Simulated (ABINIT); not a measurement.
Be2C (Fm-3m), treated twice.

The database entry behind the starting cell differs from later determinations by our own check (0.1 to 0.3 % short, probably kX units), so it need not match the best structure at ambient conditions.

```
Be C
1.0
     0.00000    2.16500    2.16500
     2.16500    0.00000    2.16500
     2.16500    2.16500    0.00000
Be C
2 1
Direct
  0.25000 0.25000 0.25000
  0.75000 0.75000 0.75000
  0.00000 0.00000 0.00000
```

The cell and positions come from the Crystallography Open Database and are kept as given unless a step says otherwise.

The first (ABINIT, G0W0 on PBE, norm-conserving files, 4×4×4 mesh, 30 bands, screening to 130.6 eV, Godby-Needs plasmon pole) moved the gap on the mesh from 1.17 eV to 1.64 eV.

What gap does the second give (ABINIT, evGW0 on PBE, norm-conserving files, 4×4×4 mesh, 30 bands, screening to 130.6 eV, Godby-Needs plasmon pole, carried to self-consistency)?

1.72 eV, that is +0.08 eV from the first. Updating the levels in G widens the gap a little.

The 4×4×4 mesh is coarse for this cell, which bears on the long-range parts of exchange and screening.

Wall times in the study that this comes from, which may hold more runs than are used here (ABINIT, PBE, Be2C, 3 atoms, cutoff 38 Ha), all on 4 MPI ranks of Arm Neoverse N1, shared host:

| run | k-mesh | bands | screening cutoff | frequencies | runs | wall time |
| --- | --- | --- | --- | --- | --- | --- |
| SCF | 8×8×8 | – | – | – | 1 | 9.3 s |
| states at fixed density | 4×4×4 | 34 | – | – | 1 | 4.8 s |
| screening | 4×4×4 | 30 | 4.8 Ha | plasmon pole | 1 | 5.1 s |
| G0W0 self-energy | 4×4×4 | 30 | 4.8 Ha | plasmon pole | 1 | 3.3 s |
| evGW0 self-energy, one cycle | 4×4×4 | 30 | 4.8 Ha | plasmon pole | 3 | 13 s each |

Each time is that of one step. Some steps read the files of earlier runs, which need not all be listed here.

[Paths, hosts, dates, memory and timing lines, banners, echoed tables and standing remarks are left out of the program output.]

[Logs are printed without paths, hosts, clocks, repeated set-up lines and the standing remarks that a program may print on its own settings, such as how far it seeks lower states.]

[Runs of the session that timed out or met a known fault of the program may be left out.]

[Hosts, paths, dates, database ids (printed as entryN), source tags and the programs' standing remarks are cut or masked in the printed files.]

[G0W0 gaps are taken among the corrected bands and points alone; a level outside them can change the order at an edge.]

[Where the unnamed code stands beside ABINIT at settings called matched, ABINIT's density can come from a denser mesh and the files from another edition; pairs whose starting gaps differed by over 0.03 eV were left out, so agreement reads better than it is.]
